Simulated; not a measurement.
# Zn_Ga in GaN (F-43m), charge +1, part 2 of 2

Wanted: the geometry of Zn_Ga at charge +1 in GaN (F-43m), and the states that it brings. We take a cell of 54 host atoms with 1 Ga taken out and 1 Zn put in.

Plane-wave PAW DFT, r2SCAN; relaxation and single points of a defect supercell at fixed charge in a uniform background.

So far: The starting structure; Relaxing the atoms, r2SCAN.

### Step 2. Relaxing the atoms, r2SCAN (continued)

Level of this step: plane-wave PAW DFT, r2SCAN; relaxation of all atoms of a defect supercell at fixed charge in a uniform background; PAW set soft_1.

Relaxation path:

```
step  energy less that of the first step (eV)  largest force component (eV/Å)
   1                                   0.0000                          1.4521
   2                                  -0.9125                          0.9918
   3                                  -1.2865                          0.1361
   4                                  -1.2902                          0.0561
   5                                  -1.2906                          0.0099
```

The atoms that moved most (Å, from the sites as typed, ahead of the random displacement, the mean shift of all atoms taken out):

```
atom      dx      dy      dz  length
 N18   0.026  -0.036  -0.039   0.059
 N30  -0.038   0.025  -0.038   0.059
 N34  -0.037  -0.037   0.025   0.058
 N36   0.023   0.023   0.023   0.040
Zn35   0.010   0.010   0.011   0.018
 Ga5  -0.004   0.006   0.008   0.011
Ga47   0.006  -0.003   0.008   0.010
Ga25   0.007  -0.003   0.006   0.010
```

The largest force component ends at 0.0099 eV/Å, within the tolerance of 0.02 eV/Å. The energy fell by 1.29 eV, counted from the randomly displaced start.

Neighbours of Zn35 at the end:

```
atom  distance (Å)
 N36         1.970
 N34         2.009
 N30         2.013
 N18         2.013
Ga53         3.164
Ga23         3.164
Ga31         3.165
 Ga5         3.174
Ga51         3.174
Ga21         3.174
Ga47         3.175
Ga25         3.175
Ga13         3.177
Ga33         3.192
Ga17         3.193
Ga29         3.193
```

### Step 3. Levels and charges at this geometry

This run also reports how far each state near the gap is spread.

Input file qp1.point/input.yaml:

```yaml
crystal:
  checkpoint: "../qp1.relax.run"
  host: checkpoint
total_charge: 1
basis:
  ecutwfc: 500
  xc_grid: 2
hamiltonian:
  xc: r2scan
  pseudopotentials: { kind: paw, paw: { folder: soft_1 } }
kpoints:
  mp_grid: { grid: [2, 2, 2], shift: [0.5, 0.5, 0.5] }
scf:
  occupations: { method: fixed }
  max_iter: 80
output:
  forces: true
  eigenvalues: true
  charged_corrections:
    epsilon: 6.0
    static_epsilon: 10.56
    defect_position: [0.333333, 0.666667, 0.666667]
  eigenstates: { localisation: true }
  populations: true
  band_densities: [{ bands: [v1, v1] }, { bands: [c1, c1] }]
  write_density: true
  write_potential: true
  volumetric_format: npy
  elf: true
checkpoint:
  read: "../qp1.relax.run"
  write: "../qp1.point.run"
  compress: false
  write_wavefunctions: false
  write_every: 100000
```

Started as:

```
> dft run input.yaml --threads 4 --pin off --max-ram 15073MiB --backend cpu --events-out ev --progress --plain --runs-dir out
```

Numbers of over 12 decimals in the logs are rounded to 6 here.

Output:

```text
[...]
crystal.checkpoint: the structure is that of <dir>, a `relax` run, at its step 5: its result, under r2scan at a charge of 1 e; 54 atoms read, 0 with a starting moment; crystal.structure_sha256 for this input is
[...]
Crystal: 54 atoms, lattice volume = 614.353 Å³
Basis set: ecut = 500 eV, 15593 PW (Γ), exchange–correlation on 144×144×144 points (8 copies of the dense FFT grid, shifted against one another)
Bands: 296, of which v1, the nominal top of the filled ones, is band 242 counted from 1 (241 counted from 0)
Symmetry: 1 space group operations
[...]
k-points: 4 of 8 (time reversal used)
[...]
Stability of the state it starts from, as read at its close in the unpolarized treatment: not read negative (Ritz values of 1 − χ₀K, real part plus size of imaginary part, from 0.87 to 1.1, by its mixing steps under no symmetry)
[...]
SCF iter   1: F=—  HF=-112304.203034 eV  |F-HF|=—  |Δ(HF+E_count)|=         —  Δρ=1.91e-6  dr2=1.38e-8  dr2_τ=4.43e-10  ethr=8.99e-12  ⟨swp⟩=3.0  Hψ=2918  notcnv=0
[...]
SCF iter   3: F=-112304.203034 eV  HF=-112304.203034 eV  |F-HF|=6.00e-9  |Δ(HF+E_count)|=   1.25e-7  Δρ=1.57e-6  dr2=9.42e-9  dr2_τ=3.07e-10  ethr=2.84e-12  ⟨swp⟩=5.0  Hψ=6169  notcnv=0
[...]
SCF 1 converged in 3 iterations: F = -112304.203034 eV  dr2 = 9.42e-9
[...]
SCF converged after 3 iterations
Free energy (F): -112304.203034 eV
[...]
Internal energy: -112304.203034 eV  (E = F + TS)
E sigma→0 (E₀):  -112304.203034 eV
Fermi energy:    9.378112 eV
[...]
--- Forces (eV/Å), atoms counted from 1 ---
  atom   1  Ga    -0.00248624    -0.00004260     0.00018692
  atom   2  N      0.00168312     0.00357959    -0.00079198
  [... 10 atoms left out ...]
  atom  13  Ga    -0.00081765     0.00289712    -0.00137994
  [... 4 atoms left out ...]
  atom  18  N     -0.00720264    -0.00327173     0.00608248
  [... 6 atoms left out ...]
  atom  25  Ga     0.00154325    -0.00102635     0.00029087
  [... 3 atoms left out ...]
  atom  29  Ga    -0.00223819     0.00064229     0.00028892
  atom  30  N     -0.00254699     0.00349551     0.00485400
  [... 3 atoms left out ...]
  atom  34  N     -0.00421587    -0.00898706     0.00799484
  atom  35  Zn     0.00989113     0.00706410    -0.00535817
  atom  36  N     -0.00419526    -0.00331106     0.00355618
  [... 10 atoms left out ...]
  atom  47  Ga     0.00150920     0.00286794    -0.00953674
  [... 3 atoms left out ...]
  atom  51  Ga    -0.00108556     0.00097601    -0.00446341
  [... 3 atoms left out ...]
  max |Σ_I F_I| component: 3.42e-3 eV/Å
--- Charged-cell corrections in eV (Makov–Payne, q = +1.000 e, ε = 6.000 of the electrons, 10.560 with the ions) ---
[...]
E_corr1          = +0.407697  (monopole, q²α_M/2εL)
  F Makov-Payne    = n/a  (the rows are of the electrons' constant alone; dft place-levels tells what screens the charge)
[...]
--- Band table (eV) ---
[...]
[... further k-points left out ...]
--- Löwdin populations: 54 sites ---
  site symbol       q [e]
     0     Ga     12.1486
     1      N      5.7856
  [... 10 atoms left out ...]
    12     Ga     12.1649
  [... 4 atoms left out ...]
    17      N      5.8805
  [... 6 atoms left out ...]
    24     Ga     12.1650
  [... 3 atoms left out ...]
    28     Ga     12.1631
    29      N      5.8800
  [... 3 atoms left out ...]
    33      N      5.8832
    34     Zn     10.4504
    35      N      5.9333
  [... 10 atoms left out ...]
    46     Ga     12.1652
  [... 3 atoms left out ...]
    50     Ga     12.1651
  [... 3 atoms left out ...]
  spilling = 0.001893 (of n_electrons = 484.000000)
--- Band densities, each state counted as filled ---
  window                                       electrons  max residual (eV)  cut levels
  bands: [v1, v1]                               2.000000             1.4e-7           1
  bands: [c1, c1]                               2.000000             1.4e-7           1
```

Elapsed: 75 s, on 4 threads of Arm Neoverse V1, shared host; peak memory 4.2 GiB; 4.9 min of CPU time.

From eigenstates.tsv, first k-point; energies on the run's zero. The participation number counts the atoms that a state is spread over, of 54; bands count from 0.

```
spin  band  energy (eV)  occupation  participation  largest share on  share
both   236        8.695        2.00           29.8               N36   0.07
both   237        8.695        2.00           29.7               N36   0.07
both   238        8.851        2.00            8.8               N36   0.28
both   239        8.929        2.00           27.4               N34   0.08
both   240        8.930        2.00           27.5               N30   0.10
both   241        9.378        2.00           26.3               N34   0.09
both   242        9.378        0.00           26.3               N30   0.08
both   243       12.238        0.00           53.3               N10   0.02
both   244       14.010        0.00           53.2                N4   0.02
both   245       14.100        0.00           50.3              Ga15   0.03
both   246       14.100        0.00           50.5              Ga27   0.03
```

Valence electrons by atom (Löwdin), nearest atoms first, with the excess over far atoms of the same element, which can also hold differences between inequivalent host sites (the log counts sites from 0):

```
atom  distance from the centre (Å)  electrons  excess
Zn35                          0.02     10.450       -
 N36                          1.99      5.933   0.153
 N30                          2.00      5.880   0.099
 N34                          2.01      5.883   0.103
 N18                          2.01      5.881   0.100
Ga47                          3.17     12.165   0.017
Ga25                          3.17     12.165   0.016
Ga51                          3.17     12.165   0.016
```

Smooth density of the highest filled band in the ac plane at fractional y = 0.667, through the centre, with atoms of Ga and Zn within 0.45 Å of it.

Ten steps, logarithmic in the rise over the least value, from '_' (0.00 Å⁻³) to '@' (0.35 Å⁻³), each cell a mean:
```
::::____________::==::____________..::..____________..
______________________________________________________
..__....____________....::..__________________________
::::..::..____..::--::::::--::______..........______..
::--::----......::==++++----::..____::--::::::..____..
::--------::..::::--++**++::::..____..----::::::..__..
..::::::::::..--****--++++==......::....--::........::
==::........::==@@@@##--==--::__..====::......____..--
--::..______::==##%%##--::::..____::==::____________::
______________::----::::....__________________________
________________..::......____________________________
__________________..::--::..____________....__________
__........________..::----::..________........________
__..::....________..::----::..________........________
__........______::..::----::..____....__......______..
::..__..______..--==::::::::..____----..____________::
::..____________::--::........____..::::____________..
______________________________________________________
____________________......____________________________
____....____________..::::..________..........________
__........________..::::::::..______....::....________
__..::....________..------....________..::::....______
..__....________::....----::______..____..::....____..
--..__________..====::..::::..____::--..__....______--
```
Columns run along a (9.5 Å), rows up along c (9.5 Å). Atoms in or near the plane, at fractional coordinates: Ga at (0.00, 0.00), Ga at (0.00, 0.33), Ga at (0.00, 0.67), Ga at (0.33, 0.00), Ga at (0.33, 0.33), Zn at (0.33, 0.67), Ga at (0.67, 0.00), Ga at (0.67, 0.33), Ga at (0.67, 0.67).

Smooth density of the lowest empty band in the ac plane at fractional y = 0.667, through the centre, with atoms of Ga and Zn within 0.45 Å of it.

Ten steps, logarithmic in the rise over the least value, from '0' (0.00 Å⁻³) to '9' (0.27 Å⁻³), each cell a mean:
```
331000001320000001320000001
110000000111000000000000000
222100000222200000111000001
233321000134321000122210001
234542210024542100123331000
013554233102443200002342100
001454247500233212000133112
410133149962012113410011114
321011105874200001321000001
000000000343200000000000000
011000001223210000011000000
122100001345421000122100000
012210000246541000012210000
001221000024542100001221000
000121012101233212100122101
310011003410122214420011102
220000001320011101431000000
000000000010000000010000000
111000000122100000122100000
122100000133210000233210000
012210000023421000123321000
001221000002332000012332100
100122112100122102000233112
420011003410011003310122114
```
Columns run along a (9.5 Å), rows up along c (9.5 Å). Atoms in or near the plane, at fractional coordinates: Ga at (0.00, 0.00), Ga at (0.00, 0.33), Ga at (0.00, 0.67), Ga at (0.33, 0.00), Ga at (0.33, 0.33), Zn at (0.33, 0.67), Ga at (0.67, 0.00), Ga at (0.67, 0.33), Ga at (0.67, 0.67).

Electrostatic potential energy in the ac plane at fractional y = 0.667, through the centre, with atoms of Ga and Zn within 0.45 Å of it. With pseudopotentials it is smooth inside the atoms' cores, unlike the true potential.

Ten even steps from '0' (-5 eV) to '9' (50 eV), each cell a mean:
```
982123216982123216982123216
331123221331123221331123221
111223332111223332111223332
222233333322233333222233333
221123222321122222221122222
121022100122012111121012111
511222000002222147511222147
961232100000232149961232149
982123200000133216982123216
331123320000123321331123221
111223332211233332111223332
222233333322233333222233333
221122222221122222221122222
121012111121012111121012111
511222147511222147511222147
961232149961222149961232149
982123216982123216982123216
331123221331123221231123221
111223332111223332111223332
222233333222233333222233333
221122222221122222221122222
121012111121012111121012111
511222147511222147511222147
961232149961232149961222149
```
Columns run along a (9.5 Å; values clipped at the 3rd and 97th percentile), rows up along c (9.5 Å). Atoms in or near the plane, at fractional coordinates: Ga at (0.00, 0.00), Ga at (0.00, 0.33), Ga at (0.00, 0.67), Ga at (0.33, 0.00), Ga at (0.33, 0.33), Zn at (0.33, 0.67), Ga at (0.67, 0.00), Ga at (0.67, 0.33), Ga at (0.67, 0.67).

From the caveats of place-levels on the r2SCAN run of this state at a 2×2×2 shifted mesh, each cut to its opening words:

- charge +1: it parts from the run at its places by a charge that spreads by about 2.7 Å along one vector (1.3 Å or more is wide), by its potential at epsilon 6, taken for [...]
- charge +1: filled levels lie above empty ones at the fixed electron count
- charge +1: flagged: unresolved pair at count

### Step 4. Outcome

* charge: +1
* total moment: none, the run has no spin polarisation
* energy over the lowest state of this charge, uncorrected: 0.06 eV
* energy gained in the first finished relaxation of this state as set up: 1.29 eV, from the randomly displaced start
* largest displacement from the ideal sites: 0.06 Å
* neighbours of Zn35: N 1.97, N 2.01, N 2.01, N 2.01, Ga 3.16, Ga 3.16, Ga 3.16, Ga 3.17, Ga 3.17, Ga 3.17, Ga 3.17, Ga 3.18, Ga 3.18, Ga 3.19 Å
* move of Zn35 off its site: 0.02 Å
* states at the filling edge: highest filled above lowest empty

What this shows: At charge +1 the cell relaxes by 1.29 eV from its start (a figure that depends in part on that start) in its first finished relaxation; after the last one (r2SCAN) atoms stand up to 0.06 Å from the ideal sites. place-levels (r2SCAN) holds charge +1 at 2 μB (lowest) and 0 μB (0.03 eV over the lowest), and puts (+1/0) at 0.00 eV (with band filling) above the valence top, with a gap of 2.17 eV. Another run of this charge, with another spin or start, lies 0.06 eV lower under r2SCAN at a 2×2×2 shifted mesh, a margin that sampling or further relaxation can turn. The energy fell by 1.291 eV from the randomly displaced start; against the sites as typed, N18 ends farthest off, by 0.06 Å, once the mean shift is taken out. Under r2SCAN at a 2×2×2 shifted mesh, the highest filled level lies above the lowest empty one, over k-points or spin channels, which fixed occupations don't describe. What this leaves open: r2SCAN makes the gap too small and tends to spread out bound carriers.

[Logs are printed without paths, hosts, clocks, repeated set-up lines and the standing remarks that a program may print on its own settings, such as how far it seeks lower states.]

[Hosts, paths, dates, database ids (printed as entryN), source tags and the programs' standing remarks are cut or masked in the printed files.]

[A defect's name tells the site on which it was built; relaxed atoms can leave that site.]

[For some hosts the program warned that the k-mesh of the response run may be too coarse for force constants and the static dielectric constant; such warnings are not shown here.]
